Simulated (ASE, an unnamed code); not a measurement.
# Molecular dynamics of CuH12C6N2O8 (P-1) (116 atoms)

How do the atoms of CuH12C6N2O8 (P-1) (116 atoms) move, and what local order do they keep?

Main program and level: unnamed code; Kohn-Sham DFT, PBEsol, PAW (set soft_2), plane waves.

## (1) The starting structure

The cell holds 116 atoms: 4 Cu, 48 H, 24 C, 8 N and 32 O. Its edges and angles: a = 9.641 Å, b = 13.089 Å, c = 8.709 Å, α = 87.4°, β = 88.6°, γ = 74.9°. It derives from CuH12C6N2O8 (P-1), repeated 2×2×1. CuH12C6N2O8, space group P-1, structure from the Crystallography Open Database, 2 x 2 x 1 conventional cells; positions as listed; bonds to H set to neutron lengths (C-H 1.089, N-H 1.015, O-H 0.983, B-H 1.19 Å) where the listed ones are shorter.

Limits known from the start: The functional has no dispersion term, which matters for the binding between molecules or layers. The main run has no spin polarisation, so moments on Cu can't form in it, and no Hubbard term.

## (2) Single point at the start

The forces at the start show how far the geometry lies from a minimum of this functional.

Input file input.yaml:

```yaml
crystal:
  lattice:
    - [9.6408, 0.0, 0.0]
    - [3.40124, 12.63978, 0.0]
    - [0.2181, 0.3484, 8.6995]
  atoms:
    - { symbol: Cu, position: [0.0, 0.0, 0.0] }
    - { symbol: H, position: [0.28105, 0.43645, 0.2275] }
    - { symbol: H, position: [0.21895, 0.06355, 0.7725] }
    - { symbol: H, position: [0.31648, 0.10055, 0.48397] }
    - { symbol: H, position: [0.18352, 0.39945, 0.51603] }
    - { symbol: H, position: [0.36472, 0.22096, 0.4404] }
    - { symbol: H, position: [0.13528, 0.27904, 0.5596] }
    - { symbol: H, position: [0.49403, 0.10918, 0.51849] }
    - { symbol: H, position: [0.00597, 0.39082, 0.48151] }
    - { symbol: H, position: [0.26233, 0.33917, 0.03612] }
    - { symbol: H, position: [0.23767, 0.16083, 0.96388] }
    - { symbol: H, position: [0.14743, 0.31999, 0.15955] }
    - { symbol: H, position: [0.35257, 0.18001, 0.84045] }
    - { symbol: C, position: [0.44665, 0.09965, 0.2845] }
    - { symbol: C, position: [0.05335, 0.40035, 0.7155] }
    - { symbol: C, position: [0.4025, 0.13495, 0.4424] }
    - { symbol: C, position: [0.0975, 0.36505, 0.5576] }
    - { symbol: C, position: [0.0472, 0.1501, 0.1904] }
    - { symbol: C, position: [0.4528, 0.3499, 0.8096] }
    - { symbol: "N", position: [0.4077, 0.02815, 0.21363] }
    - { symbol: "N", position: [0.0923, 0.47185, 0.78637] }
    - { symbol: O, position: [0.31825, 0.47925, 0.29803] }
    - { symbol: O, position: [0.18175, 0.02075, 0.70197] }
    - { symbol: O, position: [0.09075, 0.2197, 0.24723] }
    - { symbol: O, position: [0.40925, 0.2803, 0.75277] }
    - { symbol: O, position: [0.08005, 0.11485, 0.05499] }
    - { symbol: O, position: [0.41995, 0.38515, 0.94501] }
    - { symbol: O, position: [0.1978, 0.37215, 0.11946] }
    - { symbol: O, position: [0.3022, 0.12785, 0.88054] }
    - { symbol: Cu, position: [0.0, 0.5, 0.0] }
    - { symbol: H, position: [0.28105, 0.93645, 0.2275] }
    - { symbol: H, position: [0.21895, 0.56355, 0.7725] }
    - { symbol: H, position: [0.31648, 0.60055, 0.48397] }
    - { symbol: H, position: [0.18352, 0.89945, 0.51603] }
    - { symbol: H, position: [0.36472, 0.72096, 0.4404] }
    - { symbol: H, position: [0.13528, 0.77904, 0.5596] }
    - { symbol: H, position: [0.49403, 0.60918, 0.51849] }
    - { symbol: H, position: [0.00597, 0.89082, 0.48151] }
    - { symbol: H, position: [0.26233, 0.83917, 0.03612] }
    - { symbol: H, position: [0.23767, 0.66083, 0.96388] }
    - { symbol: H, position: [0.14743, 0.81999, 0.15955] }
    - { symbol: H, position: [0.35257, 0.68001, 0.84045] }
    - { symbol: C, position: [0.44665, 0.59965, 0.2845] }
    - { symbol: C, position: [0.05335, 0.90035, 0.7155] }
    - { symbol: C, position: [0.4025, 0.63495, 0.4424] }
    - { symbol: C, position: [0.0975, 0.86505, 0.5576] }
    - { symbol: C, position: [0.0472, 0.6501, 0.1904] }
    - { symbol: C, position: [0.4528, 0.8499, 0.8096] }
    - { symbol: "N", position: [0.4077, 0.52815, 0.21363] }
    - { symbol: "N", position: [0.0923, 0.97185, 0.78637] }
    - { symbol: O, position: [0.31825, 0.97925, 0.29803] }
    - { symbol: O, position: [0.18175, 0.52075, 0.70197] }
    - { symbol: O, position: [0.09075, 0.7197, 0.24723] }
    - { symbol: O, position: [0.40925, 0.7803, 0.75277] }
    - { symbol: O, position: [0.08005, 0.61485, 0.05499] }
    - { symbol: O, position: [0.41995, 0.88515, 0.94501] }
    - { symbol: O, position: [0.1978, 0.87215, 0.11946] }
    - { symbol: O, position: [0.3022, 0.62785, 0.88054] }
    - { symbol: Cu, position: [0.5, 0.0, 0.0] }
    - { symbol: H, position: [0.78105, 0.43645, 0.2275] }
    - { symbol: H, position: [0.71895, 0.06355, 0.7725] }
    - { symbol: H, position: [0.81648, 0.10055, 0.48397] }
    - { symbol: H, position: [0.68352, 0.39945, 0.51603] }
    - { symbol: H, position: [0.86472, 0.22096, 0.4404] }
    - { symbol: H, position: [0.63528, 0.27904, 0.5596] }
    - { symbol: H, position: [0.99403, 0.10918, 0.51849] }
    - { symbol: H, position: [0.50597, 0.39082, 0.48151] }
    - { symbol: H, position: [0.76233, 0.33917, 0.03612] }
    - { symbol: H, position: [0.73767, 0.16083, 0.96388] }
    - { symbol: H, position: [0.64743, 0.31999, 0.15955] }
    - { symbol: H, position: [0.85257, 0.18001, 0.84045] }
    - { symbol: C, position: [0.94665, 0.09965, 0.2845] }
    - { symbol: C, position: [0.55335, 0.40035, 0.7155] }
    - { symbol: C, position: [0.9025, 0.13495, 0.4424] }
    - { symbol: C, position: [0.5975, 0.36505, 0.5576] }
    - { symbol: C, position: [0.5472, 0.1501, 0.1904] }
    - { symbol: C, position: [0.9528, 0.3499, 0.8096] }
    - { symbol: "N", position: [0.9077, 0.02815, 0.21363] }
    [... 32 atom lines left out ...]
    - { symbol: O, position: [0.59075, 0.7197, 0.24723] }
    - { symbol: O, position: [0.90925, 0.7803, 0.75277] }
    - { symbol: O, position: [0.58005, 0.61485, 0.05499] }
    - { symbol: O, position: [0.91995, 0.88515, 0.94501] }
    - { symbol: O, position: [0.6978, 0.87215, 0.11946] }
    - { symbol: O, position: [0.8022, 0.62785, 0.88054] }
kpoints:
  mp_grid: { grid: [1, 1, 1] }
hamiltonian:
  xc: pbesol
scf:
  occupations: { method: fermi_dirac, width: 0.025 }
output:
  forces: true
```

The run is started by

```console
> dft run input.yaml --threads 4 --pin off --max-ram 15872MiB --backend cpu --events-out ev --progress --plain --runs-dir out
```

Numbers of over 12 decimals in the logs are rounded to 6 here.

Log:

```text
Engine: dft, x86_64-unknown-linux-gnu
Pseudopotentials: kind: paw
Pseudopotential: Cu, paw, valence charge 19, recommended cutoff 420 eV (normal), Cu.paw
Pseudopotential: H, paw, valence charge 1, recommended cutoff 420 eV (normal), H.paw
Pseudopotential: C, paw, valence charge 4, recommended cutoff 420 eV (normal), C.paw
Pseudopotential: N, paw, valence charge 5, recommended cutoff 420 eV (normal), N.paw
Pseudopotential: O, paw, valence charge 6, recommended cutoff 420 eV (normal), O.paw
[... 3 lines on functional and potentials left out ...]
Crystal: 116 atoms, lattice volume = 1060.100 Å³
Basis set: ecut = 420 eV, 20695 PW (Γ), exchange–correlation on 144×180×120 points (8 copies of the dense FFT grid, shifted against one another)
Bands: 342, of which v1, the nominal top of the filled ones, is band 226 counted from 1 (225 counted from 0)
Symmetry: 8 space group operations
Space group: P-1 (ITA 2), of the structure as read, at distance tolerance 1.0e-4 Å
k-points: 1
[... 15 lines on functional and potentials left out ...]
Initial density: superposition of atomic densities (neutral atoms: chi_scale 0, normalization atom), corrected by the library's trained network
Initial wavefunctions: pseudopotential atomic-orbital guess
Functional: x = pbesol(κ = 0.804, μ = 0.123457), c = pbesol(β = 0.046)
SCF iter   1: F=—  HF=-53986.560391 eV  |F-HF|=—  |Δ(HF+E_count)|=         —  Δρ=1.27e-2  dr2=1.50e0  ethr=1.77e-3  ⟨swp⟩=6.0  Hψ=1479  notcnv=0  defer=15
preconditioner: auto → LDOS  [insulator: Δε(μ)=0.065 eV  Ē_g=16.262 eV  σ=0.025 eV  W_gap=0.57  n_scr=240 (ndim 8)  ℏωp=23.4 eV  f_vac=0.172  D(μ)=44.82/eV (n_scr^D=374)  ε∞_Penn≈3.1  β→1.0]
SCF iter   2: F=—  HF=-53986.294556 eV  |F-HF|=—  |Δ(HF+E_count)|=   2.66e-1  Δρ=6.64e-3  dr2=4.27e-1  ethr=3.31e-4  ⟨swp⟩=2.0  Hψ=558  notcnv=0  defer=106
SCF iter   3: F=—  HF=-53986.276674 eV  |F-HF|=—  |Δ(HF+E_count)|=   1.79e-2  Δρ=7.82e-3  dr2=5.06e-1  ethr=9.44e-5  ⟨swp⟩=2.0  Hψ=472  notcnv=0  defer=26
automatic band count: iteration 3 solves 262 bands in place of 342: the levels show a gap, and the empty bands left out lie too high to hold charge; the band table lists the bands solved (type scf.n_extra_bands for more)
SCF iter   4: F=—  HF=-53986.222049 eV  |F-HF|=—  |Δ(HF+E_count)|=   5.46e-2  Δρ=5.36e-3  dr2=2.54e-1  ethr=9.44e-5  ⟨swp⟩=2.0  Hψ=260  notcnv=0  defer=26
SCF iter   5: F=—  HF=-53986.207348 eV  |F-HF|=—  |Δ(HF+E_count)|=   1.47e-2  Δρ=4.32e-3  dr2=1.64e-1  ethr=5.62e-5  ⟨swp⟩=2.0  Hψ=310  notcnv=0  defer=26
SCF iter   6: F=—  HF=-53986.195715 eV  |F-HF|=—  |Δ(HF+E_count)|=   1.16e-2  Δρ=3.25e-3  dr2=8.11e-2  ethr=3.62e-5  ⟨swp⟩=2.0  Hψ=386  notcnv=0  defer=26
SCF iter   7: F=—  HF=-53986.193556 eV  |F-HF|=—  |Δ(HF+E_count)|=   2.16e-3  Δρ=2.88e-3  dr2=6.31e-2  ethr=1.79e-5  ⟨swp⟩=1.0  Hψ=236  notcnv=0  defer=26
SCF iter   8: F=—  HF=-53986.189692 eV  |F-HF|=—  |Δ(HF+E_count)|=   3.86e-3  Δρ=2.07e-3  dr2=3.37e-2  ethr=1.40e-5  ⟨swp⟩=1.0  Hψ=236  notcnv=0  defer=26
SCF iter   9: F=—  HF=-53986.186412 eV  |F-HF|=—  |Δ(HF+E_count)|=   3.28e-3  Δρ=1.05e-3  dr2=8.11e-3  ethr=7.45e-6  ⟨swp⟩=2.0  Hψ=292  notcnv=0  defer=26
SCF iter  10: F=—  HF=-53986.185670 eV  |F-HF|=—  |Δ(HF+E_count)|=   7.42e-4  Δρ=3.90e-4  dr2=1.09e-3  ethr=1.79e-6  ⟨swp⟩=2.0  Hψ=387  notcnv=0  defer=26
SCF iter  11: F=—  HF=-53986.185761 eV  |F-HF|=—  |Δ(HF+E_count)|=   9.05e-5  Δρ=1.69e-4  dr2=2.77e-4  ethr=2.41e-7  ⟨swp⟩=2.0  Hψ=398  notcnv=0  defer=26
SCF iter  12: F=—  HF=-53986.185747 eV  |F-HF|=—  |Δ(HF+E_count)|=   1.39e-5  Δρ=1.12e-4  dr2=1.44e-4  ethr=6.14e-8  ⟨swp⟩=3.0  Hψ=438  notcnv=0  defer=26
SCF iter  13: F=—  HF=-53986.185741 eV  |F-HF|=—  |Δ(HF+E_count)|=   5.42e-6  Δρ=8.38e-5  dr2=7.43e-5  ethr=3.19e-8  ⟨swp⟩=2.0  Hψ=238  notcnv=0  defer=26
SCF iter  14: F=—  HF=-53986.186084 eV  |F-HF|=—  |Δ(HF+E_count)|=   3.43e-4  Δρ=6.00e-5  dr2=3.31e-5  ethr=1.64e-8  ⟨swp⟩=2.0  Hψ=380  notcnv=0  defer=26
SCF iter  15: F=—  HF=-53986.186078 eV  |F-HF|=—  |Δ(HF+E_count)|=   5.78e-6  Δρ=3.08e-5  dr2=7.38e-6  ethr=7.33e-9  ⟨swp⟩=3.0  Hψ=467  notcnv=0  defer=26
SCF iter  16: F=—  HF=-53986.186077 eV  |F-HF|=—  |Δ(HF+E_count)|=   7.00e-7  Δρ=1.92e-5  dr2=3.03e-6  ethr=1.63e-9  ⟨swp⟩=2.0  Hψ=377  notcnv=0  defer=26
SCF iter  17: F=—  HF=-53986.186077 eV  |F-HF|=—  |Δ(HF+E_count)|=   3.48e-7  Δρ=7.43e-6  dr2=5.25e-7  ethr=6.71e-10  ⟨swp⟩=2.0  Hψ=415  notcnv=0  defer=26
SCF iter  18: F=-53986.186077 eV  HF=-53986.186077 eV  |F-HF|=9.60e-9  |Δ(HF+E_count)|=   1.05e-7  Δρ=2.22e-6  dr2=2.88e-8  ethr=2.21e-11  ⟨swp⟩=3.0  Hψ=1041  notcnv=0
SCF 1 converged in 18 iterations: F = -53986.186077 eV  dr2 = 2.88e-8
  greatest PAW one-centre occupation: 1.000 electrons in one spin orbital (limit 2), on the Cu atom at site 87 (counted from 0), in its partial waves of l = 0
SCF converged after 18 iterations
Free energy (F): -53986.186077 eV
Harris-Foulkes:  -53986.186077 eV  (|F-HF|=9.60e-9)
Internal energy: -53986.095282 eV  (E = F + TS)
E sigma→0 (E₀):  -53986.140679 eV
Entropy (-TS):   -0.090795 eV (-0.783 meV/atom)
Fermi energy:    2.494410 eV
--- Per-component energies (eV) ---
  E_band       = -5004.707676
  E_kinetic    = 10642.172514
  E_local      = -58533.508048  (includes V_loc(G=0)·N_el)
  E_nonlocal   = 4241.641515
  E_hartree    = 23954.452462
  E_xc         = -4677.523032
  E_vxc        = -5960.762658  (∫ρ·V_xc dr)
  E_paw        = -14688.101964  (= ΣΔE_a)
  E_vpaw       = -3303.173367  (= ΣTr[D̂ρ^β])
  E_aug_tail   = 0.020836  (compensation charges beyond the density's cutoff)
  E_ewald      = -14927.934789
  E_core_change = 2.685225  (= ΣΔE_core)
  E_smearing   = -0.090795  (= −TS)
  E_closure    = 0.000000  (closes the sum)
  Σ components = -53986.186077   (vs F -53986.186077, Δ=0.00e0)
--- Forces (eV/Å), atoms counted from 1 ---
  atom   1  Cu     0.00000000    -0.00000000     0.00000000
  atom   2  H     -0.62851486    -0.80047421    -0.96619971
  atom   3  H      0.62851486     0.80047421     0.96619971
  atom   4  H     -0.25188948    -0.10281111     0.16753505
  atom   5  H      0.25188948     0.10281111    -0.16753505
  atom   6  H      0.17650410     0.32392497     0.05695692
  atom   7  H     -0.17650410    -0.32392497    -0.05695692
  atom   8  H      0.37786043     0.05577155     0.29001494
  atom   9  H     -0.37786043    -0.05577155    -0.29001494
  atom  10  H      0.35554306     0.37370410     0.08461325
  atom  11  H     -0.35554306    -0.37370410    -0.08461325
  atom  12  H     -0.31801689    -0.69486651     0.42874941
  atom  13  H      0.31801689     0.69486651    -0.42874941
  atom  14  C      0.47509158     0.62576179     0.29491816
[...]
atom 115  O      0.14393838     0.35028981    -0.18350442
  atom 116  O     -0.14393838    -0.35028981     0.18350442
  max |Σ_I F_I| component: 8.33e-16 eV/Å
```

Wall time 9.2 s (4 threads of Intel Xeon Platinum 8375C at 2.90GHz (Ice Lake), shared host); peak memory 1.5 GiB; 33 s of CPU time.

In the SCF lines HF is the Harris–Foulkes energy and dr2 the Hartree energy of the density residual, in eV; the loop may stop once dr2 is under the threshold and the program's other checks hold. Hψ counts applications of the Hamiltonian.

The run gave:

| Property | Result |
| --- | --- |
| free energy | -53986.1861 eV |
| free energy per atom | -465.3982 eV/atom |
| SCF cycles | 18 |
| r.m.s. force component | 0.4994 eV/Å |
| longest force | 1.495 eV/Å |
| Fermi energy | 2.494 eV |

The r.m.s. force component of 0.50 eV/Å sets the starting point.

Length of the force by element:

| element | coordination | atoms | mean length of the force (eV/Å) | spread | least | most |
| --- | --- | --- | --- | --- | --- | --- |
| C | all | 24 | 1.01 | 0.151 | 0.839 | 1.20 |
| Cu | all | 4 | 0 | 0 | 0 | 0 |
| H | all | 48 | 0.662 | 0.376 | 0.320 | 1.40 |
| N | all | 8 | 0.948 | 0 | 0.948 | 0.948 |
| O | all | 32 | 0.760 | 0.510 | 0.169 | 1.49 |

[end of part 1 of 4]

[Logs are printed without paths, hosts, clocks, repeated set-up lines and the standing remarks that a program may print on its own settings, such as how far it seeks lower states.]

[Hosts, paths, dates, database ids (printed as entryN), source tags and the programs' standing remarks are cut or masked in the printed files.]
